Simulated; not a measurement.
# Charge state +1 of Cl_i (8-fold void) in NaCl (Fm-3m), part 2 of 2

Aim: the structure, spin and electronic states of Cl_i (8-fold void) in NaCl (Fm-3m) with charge +1. The model is a cell of 54 host atoms with 1 Cl put in.

Plane-wave PAW DFT, PBEsol and r2SCAN; relaxation and single points of a defect supercell at fixed charge in a uniform background.

So far: The structure; Relaxing the atoms, PBEsol.

## Step 3: Levels and charges at this geometry

Level of this step: plane-wave PAW DFT, PBEsol; single point of a charged defect supercell on the structure relaxed with PBEsol; PAW set soft_1.

Defect states can disperse in a cell of this size, so the energy is taken again at a 2×2×2 shifted mesh, on the relaxed structure. This run also reports how far each state near the gap is spread, and the spin density at the nuclei.

The sampling is now a 2×2×2 shifted mesh.

qp1_M2.point/input.yaml

```yaml
crystal:
  checkpoint: "../qp1_M2.relax.run"
  host: checkpoint
total_charge: 1
basis:
  ecutwfc: 420
  xc_grid: 2
hamiltonian:
  xc: pbesol
  pseudopotentials: { kind: paw, paw: { folder: soft_1 }, xc_functional: pbe }
kpoints:
  mp_grid: { grid: [2, 2, 2], shift: [0.5, 0.5, 0.5] }
magnetization:
  spin_polarized: true
  initial_magnetization: 2
  spin_locking: { lock_magnetization: hard }
scf:
  occupations: { method: fermi_dirac, width: 0.01 }
  max_iter: 100
output:
  forces: true
  eigenvalues: true
  charged_corrections:
    epsilon: 2.56
    static_epsilon: 6.02
    defect_position: [0.25, 0.25, 0.916667]
  eigenstates: { localisation: true }
  populations: true
  efg: {}
checkpoint:
  read: "../qp1_M2.relax.run"
  write: "../qp1_M2.point.run"
  compress: false
  write_wavefunctions: false
  write_every: 100000
```

The run is started by

```sh
dft run input.yaml --threads 4 --pin off --max-ram 7536MiB --backend cpu --events-out ev --progress --plain --runs-dir out
```

Numbers of over 12 decimals in the logs are rounded to 6 here.

The log of the run:

```text
[...]
crystal.checkpoint: the structure is that of <dir>, a `relax` run, at its step 11: its result, under pbesol at a charge of 1 e; 55 atoms read, 0 with a starting moment; crystal.structure_sha256 for this input is
[...]
Crystal: 55 atoms, lattice volume = 1186.628 Å³
Basis set: ecut = 420 eV, 23289 PW (Γ), exchange–correlation on 160×160×160 points (8 copies of the dense FFT grid, shifted against one another)
Bands: 275, of which v1, the nominal top of the filled ones, is band 219 counted from 1 (218 counted from 0)
Symmetry: 1 space group operations
[...]
k-points: 4 of 8 (time reversal used)
[...]
Starting moments: Σ|m| = 2 μB on 55 of 55 sites; this step starts from the density that it was given
[...]
SCF iter   7: F=-69648.466826 eV  HF=-69648.466826 eV  |F-HF|=1.19e-8  |Δ(HF+E_count)|=   1.12e-7  Δρ=5.95e-7 (↑4.77e-7 ↓5.95e-7)  dr2=1.43e-8  dr2_m=7.62e-10  M=2.000 μB ∫|m|=2.059 μB  ethr=2.28e-11  ⟨swp⟩=11.8  Hψ=11191  notcnv=0
SCF 1 converged in 7 iterations: F = -69648.466826 eV  dr2 = 1.43e-8
[...]
SCF converged after 7 iterations
Stability checked in part: among states of this total moment the steps that led to this state did not find it unstable. No probe was made; neither looks for a lower state of another moment (fixed_total_moment; see scf.lower_state_search)
Magnetization: 2.0000 μB (220.0000 up, 218.0000 down)
Absolute magnetization: 2.0594 μB (∫|ρ↑−ρ↓|, with the PAW one-centre terms)
[...]
Per-site moments (μB) at R_I (Å): [(0.00206569, 1.111521), (0.00183374, 1.138330), (5.629221668101717e-5, 1.138330), [... 52 left out ...]
Free energy (F): -69648.466826 eV
[...]
Internal energy: -69648.466826 eV  (E = F + TS)
E sigma→0 (E₀):  -69648.466826 eV
Fermi energy:    1.846206 (↑ 4.119933, ↓ 1.712759) eV
[...]
--- Forces (eV/Å), atoms counted from 1 ---
  atom   1  Na     0.00128433    -0.00204755     0.00056902
  atom   2  Cl     0.00247701     0.00346818     0.00321167
  [... 3 atoms left out ...]
  atom   6  Cl    -0.01954952    -0.01448351    -0.04134202
  atom   7  Na    -0.00219488    -0.00033327    -0.00686058
  [... 4 atoms left out ...]
  atom  12  Cl    -0.03344702     0.05135791     0.00904570
  [... 6 atoms left out ...]
  atom  19  Na     0.00136895    -0.00318578    -0.00559388
  [... 4 atoms left out ...]
  atom  24  Cl     0.05309402    -0.04177303     0.00279026
  atom  25  Na    -0.00138872     0.00002142     0.00011190
  [... 3 atoms left out ...]
  atom  29  Na    -0.00145389    -0.00390163     0.00598877
  atom  30  Cl     0.00150394    -0.00079063    -0.00065482
  [... 24 atoms left out ...]
  atom  55  Cl     0.02190015     0.02543450     0.04983184
  max |Σ_I F_I| component: 1.05e-5 eV/Å
--- PAW observables at the nuclei: V_zz in 10²¹ V/m², potentials from the cell's mean, atoms counted from 1 ---
  [... 2 lines on atoms farther from the defect left out ...]
  atom   2  Cl V_zz =    -1.448468   η = 0.0147   by run symmetry: allowed
            electrostatic potential = -1772.877966 V   contact ρ = 24195.918195 e/Å³   contact ρ_s (e/Å³): all electrons -0.014449, valence -0.013675
  [... 6 lines on atoms farther from the defect left out ...]
  atom   6  Cl V_zz =   +15.998100   η = 0.1258   by run symmetry: allowed
[...]
atom   7  Na V_zz =    +0.214675   η = 0.7171   by run symmetry: allowed
[...]
atom  12  Cl V_zz =   +15.117375   η = 0.1402   by run symmetry: allowed
[...]
atom  19  Na V_zz =    +0.214428   η = 0.7426   by run symmetry: allowed
[...]
atom  24  Cl V_zz =   +15.121540   η = 0.1424   by run symmetry: allowed
[...]
atom  25  Na V_zz =    -0.238693   η = 0.8614   by run symmetry: allowed
[...]
atom  29  Na V_zz =    +0.286845   η = 0.1201   by run symmetry: allowed
[...]
atom  30  Cl V_zz =    +0.301672   η = 0.5674   by run symmetry: allowed
[...]
atom  55  Cl V_zz =   -19.806747   η = 0.0067   by run symmetry: allowed
[...]
--- Charged-cell corrections in eV (Makov–Payne, q = +1.000 e, ε = 2.560 of the electrons, 6.020 with the ions) ---
[...]
E_corr1          = +0.767273  (monopole, q²α_M/2εL)
  F Makov-Payne    = n/a  (the rows are of the electrons' constant alone; dft place-levels tells what screens the charge)
[...]
--- Band table (eV; the first three rows and the last of 8) ---
[...]
[... further k-points left out ...]
--- Löwdin populations: 55 sites ---
  site symbol       q [e]    m [muB]
     0     Na      8.3152     0.0001
     1     Cl      7.6437     0.0027
  [... 3 atoms left out ...]
     5     Cl      7.3812     0.3792
     6     Na      8.3051    -0.0019
  [... 4 atoms left out ...]
    11     Cl      7.3927     0.3654
  [... 6 atoms left out ...]
    18     Na      8.3051    -0.0019
  [... 4 atoms left out ...]
    23     Cl      7.3922     0.3664
    24     Na      8.3044    -0.0017
  [... 3 atoms left out ...]
    28     Na      8.3040    -0.0025
    29     Cl      7.6420     0.0002
  [... 24 atoms left out ...]
    54     Cl      7.0817     0.7513
  spilling = 0.002396 (of n_electrons = 438.000000)
```

The job ended after 72 s (4 threads of Intel Xeon 6975P-C (Granite Rapids), shared host; peak memory 6 GiB; 4.6 min of CPU time).

Reading the cycles: dr2 is the Hartree energy of the density residual (eV), the measure of convergence; HF is the Harris–Foulkes estimate of the energy, which meets the free energy F at convergence.

Under PBEsol at a 2×2×2 shifted mesh the largest force component on this structure is 0.05 eV/Å.

States next to the filling edge at the first k-point, on the run's own zero (eigenstates.tsv). The participation number counts the atoms that a state is spread over, of 55; bands count from 0.

```csv
spin,band,energy (eV),occupation,participation,largest share on,share
down,212,1.153,1.00,17.5,Cl16,0.11
down,213,1.171,1.00,21.1,Cl2,0.11
down,214,1.197,1.00,22.3,Cl42,0.07
down,215,1.222,1.00,17.5,Cl2,0.16
down,216,1.299,1.00,25.9,Cl4,0.06
down,217,1.316,1.00,25.8,Cl4,0.07
down,218,2.126,0.00,3.6,Cl55,0.36
down,219,2.264,0.00,4.0,Cl55,0.35
down,220,6.667,0.00,53.2,Na29,0.03
down,221,7.883,0.00,53.1,Na29,0.03
down,222,8.297,0.00,45.8,Na29,0.06
up,214,1.185,1.00,22.2,Cl44,0.06
up,215,1.201,1.00,21.9,Cl2,0.09
up,216,1.287,1.00,25.2,Cl26,0.06
up,217,1.303,1.00,26.9,Cl4,0.06
up,218,1.411,1.00,5.0,Cl6,0.32
up,219,1.573,1.00,5.4,Cl55,0.26
up,220,6.654,0.00,53.3,Na29,0.03
up,221,7.867,0.00,52.9,Na29,0.03
up,222,8.286,0.00,45.9,Na29,0.06
up,223,8.358,0.00,46.8,Cl12,0.03
up,224,8.375,0.00,46.5,Na25,0.06
```

Under PBEsol at the first k-point of a 2×2×2 shifted mesh, the highest filled state is spin up, spread over 5 of 55 atoms, and the lowest empty one, 0.55 eV above it, is spin down, spread over 4 of 55 atoms.

Valence electrons by atom (Löwdin), nearest atoms first, with the excess over far atoms of the same element, which can also hold differences between inequivalent host sites (the log counts sites from 0):

```csv
atom,distance from the centre (Å),electrons,excess
Cl55,0.69,7.082,-0.554
Cl2,2.56,7.644,0.008
Na25,2.56,8.304,-0.007
Na19,2.57,8.305,-0.006
Na7,2.57,8.305,-0.006
Cl6,2.73,7.381,-0.255
Cl12,2.79,7.393,-0.243
Cl24,2.79,7.392,-0.244
```

The largest moments in the atoms' spheres: Cl55 0.64, Cl6 0.32, Cl24 0.31, Cl12 0.31, Cl54 0.04, Cl42 0.03 μB.

Contact couplings A = (2/3) μ0 ge μB gN μN ρs / (2S h), for each element's most abundant magnetic isotope:

```
atom  isotope  distance from the centre (Å)  contact spin density (e/Å³)  A (MHz)
 Cl6     35Cl                          2.73                        0.666     21.6
Cl12     35Cl                          2.79                        0.636     20.7
Cl24     35Cl                          2.79                        0.634     20.6
Cl55     35Cl                          0.69                        0.246      8.0
Cl54     35Cl                          6.10                       0.0653      2.1
Na29     23Na                          3.22                      -0.0225     -2.0
Cl42     35Cl                          6.08                       0.0469      1.5
Cl18     35Cl                          6.08                       0.0456      1.5
Na13     23Na                          4.79                       0.0112      1.0
Na37     23Na                          4.79                       0.0111      1.0
```

## Step 4: Levels and charges at this geometry, r2SCAN

r2SCAN on the same structure is run to see how far the result rests on the functional, though not on the errors that semilocal functionals share; the sampling changes too, to one point at (¼, ¼, ¼), so differences hold both changes. This run also reports how far each state near the gap is spread, and the spin density at the nuclei.

The sampling is now one point at (¼, ¼, ¼).

qp1_M2.r2scan/input.yaml

```yaml
crystal:
  checkpoint: "../qp1_M2.relax.run"
  host: checkpoint
total_charge: 1
basis:
  ecutwfc: 500
  xc_grid: 2
hamiltonian:
  xc: r2scan
  pseudopotentials: { kind: paw, paw: { folder: soft_1 } }
kpoints:
  mp_grid: { grid: [1, 1, 1], shift: [0.25, 0.25, 0.25] }
magnetization:
  spin_polarized: true
  initial_magnetization: 2
  spin_locking: { lock_magnetization: hard }
scf:
  occupations: { method: fermi_dirac, width: 0.01 }
  max_iter: 100
output:
  forces: true
  eigenvalues: true
  charged_corrections:
    epsilon: 2.56
    static_epsilon: 6.02
    defect_position: [0.25, 0.25, 0.916667]
  eigenstates: { localisation: true }
  populations: true
  efg: {}
  band_densities: [{ bands: [v1, v1] }, { bands: [c1, c1] }]
  write_density: true
  write_potential: true
  volumetric_format: npy
checkpoint:
  write: "../qp1_M2.r2scan.run"
  compress: false
  write_wavefunctions: false
  write_every: 100000
```

The log of the run:

```text
[...]
Warning: This run holds its total moment fixed (magnetization.spin_locking.lock_magnetization: hard) and mixes its density by anderson or broyden (scf.mixing.algorithm, typed or taken by auto). [...]
[...]
Crystal: 55 atoms, lattice volume = 1186.628 Å³
Basis set: ecut = 500 eV, 30155 PW (Γ), exchange–correlation on 180×180×180 points (8 copies of the dense FFT grid, shifted against one another)
Bands: 275, of which v1, the nominal top of the filled ones, is band 219 counted from 1 (218 counted from 0)
Symmetry: 1 space group operations
[...]
k-points: 1
[...]
Starting moments: Σ|m| = 2 μB on 4 of 55 sites
[...]
E_corr1          = +0.767273  (monopole, q²α_M/2εL)
[...]
--- Band table (eV) ---
[...]
--- Löwdin populations: 55 sites ---
  site symbol       q [e]    m [muB]
     0     Na      8.2954    -0.0004
     1     Cl      7.6709     0.0004
  [... 3 atoms left out ...]
     5     Cl      7.3856     0.3979
     6     Na      8.2855    -0.0026
  [... 4 atoms left out ...]
    11     Cl      7.4118     0.3652
  [... 6 atoms left out ...]
    18     Na      8.2855    -0.0026
  [... 4 atoms left out ...]
    23     Cl      7.4112     0.3663
    24     Na      8.2852    -0.0022
  [... 3 atoms left out ...]
    28     Na      8.2863    -0.0034
    29     Cl      7.6678    -0.0004
  [... 24 atoms left out ...]
    54     Cl      7.0706     0.7779
  spilling = 0.002088 (of n_electrons = 438.000000)
--- Band densities, each state counted as filled ---
  window                                       electrons  max residual (eV)  cut levels
  bands: [v1, v1]                    1.000000 + 1.000000             1.4e-4           0
  bands: [c1, c1]                    1.000000 + 1.000000             1.2e-4           0
[key lines of the parts left out:]
SCF converged after 17 iterations
Magnetization: 2.0000 μB (220.0000 up, 218.0000 down)
Free energy (F): -70643.755816 eV
Fermi energy:    1.587871 (↑ 4.174554, ↓ 1.515957) eV
```

Wall time 58 s (4 threads); peak memory 4.7 GiB.

Under r2SCAN at one point at (¼, ¼, ¼) the largest force component on this structure is 0.05 eV/Å.

Under r2SCAN at one point at (¼, ¼, ¼), the highest filled state is spin up, spread over 6 of 55 atoms, and the lowest empty one, 0.95 eV above it, is spin down, spread over 4 of 55 atoms.

The largest moments in the atoms' spheres: Cl55 0.68, Cl6 0.34, Cl24 0.32, Cl12 0.32, Cl54 0.04, Cl42 0.03 μB.

Isotropic hyperfine couplings from the contact spin densities (Fermi contact term with core polarisation, no dipolar part), the largest:

```
atom  isotope  distance from the centre (Å)  contact spin density (e/Å³)  A (MHz)
Cl55     35Cl                          0.69                         1.25     40.4
 Cl6     35Cl                          2.73                         1.21     39.2
Cl24     35Cl                          2.79                         1.09     35.5
Cl12     35Cl                          2.79                         1.09     35.5
Cl54     35Cl                          6.10                        0.129      4.2
```

Spin density in the ac plane at fractional y = 0.250, through the centre, with atoms of Cl within 0.45 Å of it.

Ten even steps from '0' (-0.01 e/Å³) to '9' (0.25 e/Å³), each cell a mean:
```
000000000000000000000000000000000
000001110110000000000000000000000
000000264263100000000000000000000
000110159998200100000000000000000
000111003676200110000000000000000
000001100111100010000000000000000
000000000000000000000000000000000
000000000000000000000000000000000
000000000000000000000000000000000
000000000000000000000000000000000
000000000000000000000000000000000
000000000000000000000000000000000
000000000000000000000000000000000
000000000000000000000000000000000
000000000000000000000000000000000
000000000000000000000000000000000
000000000000000000000000000000000
000000000000000000000000000000000
000000000000000000000000000000000
000000000000000000000000000000000
000000000000000000000000000000000
000000000000000000000000000000000
000000000000000000000000000000000
000000000000000000000000000000000
```
Columns run along a (11.9 Å), rows up along c (11.9 Å). Atoms in or near the plane, at fractional coordinates: Cl at (0.28, 0.85).

From the caveats of place-levels on the PBEsol run of this state at a 2×2×2 shifted mesh, each cut to its opening words:

- charge +1 (2 μB): its displacements don't fall off away from the defect: farther atoms stand 0.048 Å off the host's places

## Step 5: Results

```yaml
charge: +1
total_moment: 2.00 μB, locked in the input
energy_over_the_lowest_state_of_this_charge_uncorrected: 1.38 eV
energy_gained_in_the_first_finished_relaxation_of_this_state_as_set_up: 2.62 eV, from the start as set up
largest_displacement_from_the_places_given_at_the_start_pbesol: 0.80 Å
neighbours_of_cl55_pbesol: Na 2.53, Cl 2.64, Cl 2.66, Cl 2.66, Na 2.87, Na 2.91, Na 2.91 Å
correction_by_place_levels_image_charge_and_alignment_pbesol: 0.48 eV
highest_filled_state_at_the_first_k_point_pbesol_2x2x2_shifted_mesh: spin up, spread over 5 of 55 atoms
lowest_empty_state_at_the_first_k_point_pbesol_2x2x2_shifted_mesh: 0.55 eV above it, spin down, spread over 4 of 55 atoms
largest_moment_in_an_atom_s_sphere_pbesol_2x2x2_shifted_mesh: 0.64 μB on Cl55
largest_contact_hyperfine_coupling_pbesol_2x2x2_shifted_mesh: 22 MHz (35Cl, Cl6)
highest_filled_state_at_the_first_k_point_r2scan_one_point_at: spin up, spread over 6 of 55 atoms
lowest_empty_state_at_the_first_k_point_r2scan_one_point_at: 0.95 eV above it, spin down, spread over 4 of 55 atoms
largest_moment_in_an_atom_s_sphere_r2scan_one_point_at: 0.68 μB on Cl55
largest_contact_hyperfine_coupling_r2scan_one_point_at: 40 MHz (35Cl, Cl55)
```

What this shows: At charge +1 the cell relaxes by 2.62 eV from its start (a figure that depends in part on that start) in its first finished relaxation; after the last one (PBEsol) atoms stand up to 0.80 Å from the places given at the start; at the first k-point (PBEsol, 2×2×2 shifted mesh) the highest filled state is spread over 5 of 55 atoms and the lowest empty one lies 0.55 eV above it. place-levels (PBEsol) holds charge +1 at 0 μB (lowest) and 2 μB (1.35 eV over the lowest), and puts (+1/0) at 1.48 eV above the valence top, with a gap of 5.01 eV. Another run of this charge, with another spin or start, lies 1.38 eV lower under PBEsol at a 2×2×2 shifted mesh, so this is not the ground state. The energy fell by 2.620 eV from the randomly displaced start; against the sites as typed, Na29 ends farthest off, by 0.80 Å, once the mean shift is taken out. Cl55 ends 0.69 Å from where it was put, so the defect's name tells the start alone. Limits (PBEsol results): PBEsol makes the gap too small and tends to spread out bound carriers.

[Logs are printed without paths, hosts, clocks, repeated set-up lines and the standing remarks that a program may print on its own settings, such as how far it seeks lower states.]

[Hosts, paths, dates, database ids (printed as entryN), source tags and the programs' standing remarks are cut or masked in the printed files.]

[A defect's name tells the site on which it was built; relaxed atoms can leave that site.]

[For some hosts the program warned that the k-mesh of the response run may be too coarse for force constants and the static dielectric constant; such warnings are not shown here.]
